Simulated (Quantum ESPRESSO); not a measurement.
# Bands by layer and vacuum level of trilayer T-SnS2, part 2 of 2

How far below the vacuum do the levels of trilayer T-SnS2 lie, and where along the normal do they sit?

Quantum ESPRESSO 7.5; DFT, PBEsol, plane waves, ultrasoft GBRV pseudopotentials, scalar-relativistic (the session's first sound run).

So far. Step 2 (The crystal that the slab is cut from): At this level the gap is 1.37 eV on the k-mesh of the self-consistent run, which can miss the band edges.

### Step 8. With spin–orbit coupling: planar potential

pp.in reads:

```
&inputpp
  prefix = 'pes'
  outdir = './tmp'
  filplot = 'v.dat'
  plot_num = 11
/
```

average.in reads:

```
1
v.dat
1.0
400
3
3.779
```

On the command line:

```bash
OMP_NUM_THREADS=1 pp.x -in pp.in > pp.out
OMP_NUM_THREADS=1 average.x < average.in > average.out
```

Wall time 2 s (1 MPI rank of Arm Neoverse V1, shared host).

Numbers from this step:

```yaml
ionisation_potential_upper_face: 6.493 eV
upper_vacuum_level_less_the_lowest_empty_level_kohn_sham_affinity: 5.190 eV
ionisation_potential_lower_face: 6.493 eV
```

The planar mean, electrostatic potential oscillates, so the rows of the table below give means over windows of 1 Å about each position, cut where the curve ends. Its maxima inside the range that stand out by 2 % of the span (Å: eV): 8.5: -4.68, 10.1: -4.70, 12.0: 5.24, 14.0: -4.74, 15.7: -4.74, 17.7: 5.24, 19.6: -4.70, 21.2: -4.68. Its minima: 7.9: -9.28, 9.3: -12.7, 10.7: -9.34, 13.4: -9.35, 14.8: -12.7, 16.2: -9.35, 19.0: -9.34, 20.4: -12.7, 21.8: -9.28.

From the valence-band maximum. The planar mean, electrostatic potential by z; means over each step:

```tsv
z (Å)	planar mean, electrostatic potential (eV)
0	6.49
1	6.49
2	6.49
3	6.49
4	6.49
5	6.48
6	6.28
7	1.98
8	-7.16
9	-9.86
10	-6.89
11	-4.85
12	4.60
13	-3.70
14	-6.73
15	-10.4
16	-7.09
17	0.709
18	3.21
19	-7.09
20	-8.82
21	-7.53
22	-6.19
23	4.73
24	6.42
25	6.49
26	6.49
27	6.49
28	6.49
29	6.49
```

### Step 9. With spin–orbit coupling

bands.in reads:

```
&control
  calculation = 'bands'
  prefix = 'pes'
  outdir = './tmp'
  pseudo_dir = './pp'
  verbosity = 'high'
/
&system
  ibrav = 0
  nat = 9
  ntyp = 2
  ecutwfc = 72.0
  ecutrho = 288.0
  occupations = 'smearing'
  nbnd = 102
  smearing = 'fd'
  degauss = 0.00147
  noncolin = .true.
  lspinorb = .true.
/
&electrons
  conv_thr = 5.4e-08
  mixing_beta = 0.3
  electron_maxstep = 120
  mixing_mode = 'local-TF'
  diago_full_acc = .true.
/
ATOMIC_SPECIES
S 32.0600 S.upf
Sn 118.7100 Sn.upf
CELL_PARAMETERS angstrom
 3.638999790 0.000000000 0.000000000
 -1.819499890 3.151464790 0.000000000
 0.000000000 0.000000000 29.669998890
ATOMIC_POSITIONS crystal
S 0.333333330 0.666666670 0.737481100
Sn 0.000000000 0.000000000 0.687873520
S 0.666666670 0.333333330 0.638305830
S 0.333333330 0.666666670 0.549509420
Sn 0.000000000 0.000000000 0.500000000
S 0.666666670 0.333333330 0.450490580
S 0.333333330 0.666666670 0.361694170
Sn 0.000000000 0.000000000 0.312126480
S 0.666666670 0.333333330 0.262518900
K_POINTS crystal
61
 0.33333333 0.33333333 0.00000000 1
 0.31666667 0.31666667 0.00000000 1
 0.30000000 0.30000000 0.00000000 1
 0.28333333 0.28333333 0.00000000 1
 0.26666667 0.26666667 0.00000000 1
 0.25000000 0.25000000 0.00000000 1
 ! [... 53 more points ...]
 0.34166667 0.31666667 0.00000000 1
 0.33333333 0.33333333 0.00000000 1
```

On the command line:

```bash
OMP_NUM_THREADS=1 mpirun -n 4 pw.x -nk 4 -in bands.in > bands.out
```

The job ended after 19 min (4 MPI ranks).

The run was cut off at its time limit.

### Step 10. Other settings: self-consistent run

This step: DFT, PBEsol, plane waves, ultrasoft GBRV pseudopotentials, scalar-relativistic; changed: smearing = "mp", degauss = 0.00735, diagonalization = "rmm-davidson" (Quantum ESPRESSO 7.5).

Some settings are changed to see whether the read-outs move.

scf.in reads:

```
&control
  calculation = 'scf'
  prefix = 'pes'
  outdir = './tmp'
  pseudo_dir = './pp'
  tprnfor = .true.
/
&system
  ibrav = 0
  nat = 9
  ntyp = 2
  ecutwfc = 40.0
  ecutrho = 200.0
  occupations = 'smearing'
  nbnd = 51
  smearing = 'mp'
  degauss = 0.00735
/
&electrons
  conv_thr = 5.4e-08
  mixing_beta = 0.3
  electron_maxstep = 120
  mixing_mode = 'local-TF'
  diagonalization = 'rmm-davidson'
/
ATOMIC_SPECIES
S 32.0600 s_pbesol_v1.4.uspp.F.UPF
Sn 118.7100 sn_pbesol_v1.4.uspp.F.UPF
CELL_PARAMETERS angstrom
 3.638999790 0.000000000 0.000000000
 -1.819499890 3.151464790 0.000000000
 0.000000000 0.000000000 29.669998890
ATOMIC_POSITIONS crystal
S 0.333333330 0.666666670 0.737481100
Sn 0.000000000 0.000000000 0.687873520
S 0.666666670 0.333333330 0.638305830
S 0.333333330 0.666666670 0.549509420
Sn 0.000000000 0.000000000 0.500000000
S 0.666666670 0.333333330 0.450490580
S 0.333333330 0.666666670 0.361694170
Sn 0.000000000 0.000000000 0.312126480
S 0.666666670 0.333333330 0.262518900
K_POINTS automatic
12 12 1 0 0 0
```

On the command line:

```bash
OMP_NUM_THREADS=1 mpirun -n 4 pw.x -nk 4 -in scf.in > scf.out
```

It took 2.3 min on 4 MPI ranks.

Numbers from this step:

- free energy: -8449.9823 eV
- Fermi energy: 1.775 eV
- gap on the k-mesh: 1.309 eV

Against step 4, the gap on the k-mesh stays at 1.31 eV and the free energy stays within 0.05 meV an atom. The gap on the k-mesh moves by under 1 % between these two settings.

### Step 11. Other settings: planar potential

pp.in is that of step 8.

average.in is that of step 8.

On the command line:

```bash
OMP_NUM_THREADS=1 pp.x -in pp.in > pp.out
OMP_NUM_THREADS=1 average.x < average.in > average.out
```

Elapsed: 2.5 s, on 1 MPI rank.

Numbers from this step:

| Property | Result |
| --- | --- |
| ionisation potential, upper face | 6.504 eV |
| upper vacuum level less the lowest empty level (Kohn–Sham affinity) | 5.195 eV |
| ionisation potential, lower face | 6.504 eV |

The planar mean, electrostatic potential oscillates, so the rows of the table below give means over windows of 1 Å about each position, cut where the curve ends. Its maxima inside the range that stand out by 2 % of the span (Å: eV): 8.4: -4.98, 10.1: -5.00, 12.0: 5.25, 14.0: -5.06, 15.7: -5.06, 17.7: 5.25, 19.6: -5.00, 21.3: -4.98. Its minima: 7.9: -9.11, 9.3: -12.5, 10.7: -9.16, 13.4: -9.17, 14.8: -12.6, 16.2: -9.17, 19.0: -9.16, 20.4: -12.5, 21.8: -9.11.

From the valence-band maximum. Planar mean, electrostatic potential against z; means over each step:

```tsv
z (Å)	planar mean, electrostatic potential (eV)
0	6.50
1	6.50
2	6.50
3	6.50
4	6.50
5	6.49
6	6.29
7	1.94
8	-7.21
9	-9.99
10	-7.17
11	-4.85
12	4.61
13	-3.70
14	-7.00
15	-10.5
16	-7.18
17	0.660
18	3.19
19	-7.12
20	-9.00
21	-7.78
22	-6.20
23	4.73
24	6.43
25	6.50
26	6.50
27	6.50
28	6.50
29	6.50
```

### Step 12. Outcome

```
ionisation potential          : 6.50 eV
electron affinity (Kohn–Sham) : 5.19 eV
```

What this shows: The valence top of trilayer T-SnS2 lies 6.50 eV below the vacuum and the lowest empty level 5.19 eV without spin–orbit coupling (6.49 and 5.19 eV with it). The gap on the path is indirect, from a point between K and Γ to a point between Γ and M. The in-plane lattice is the parent's, not this functional's own, and band edges are sensitive to such strain. The affinity uses the Kohn–Sham gap, which is too small, so the true affinity is lower and the true ionisation potential usually higher.

[Logs are printed without paths, hosts, clocks, repeated set-up lines and the standing remarks that a program may print on its own settings, such as how far it seeks lower states.]

[Hosts, paths, dates, database ids (printed as entryN), source tags and the programs' standing remarks are cut or masked in the printed files.]

[Maps of the electrostatic potential energy from the unnamed code leave out the sawtooth potential of an applied field or a dipole correction, so their vacuum need not be flat; work functions include it.]
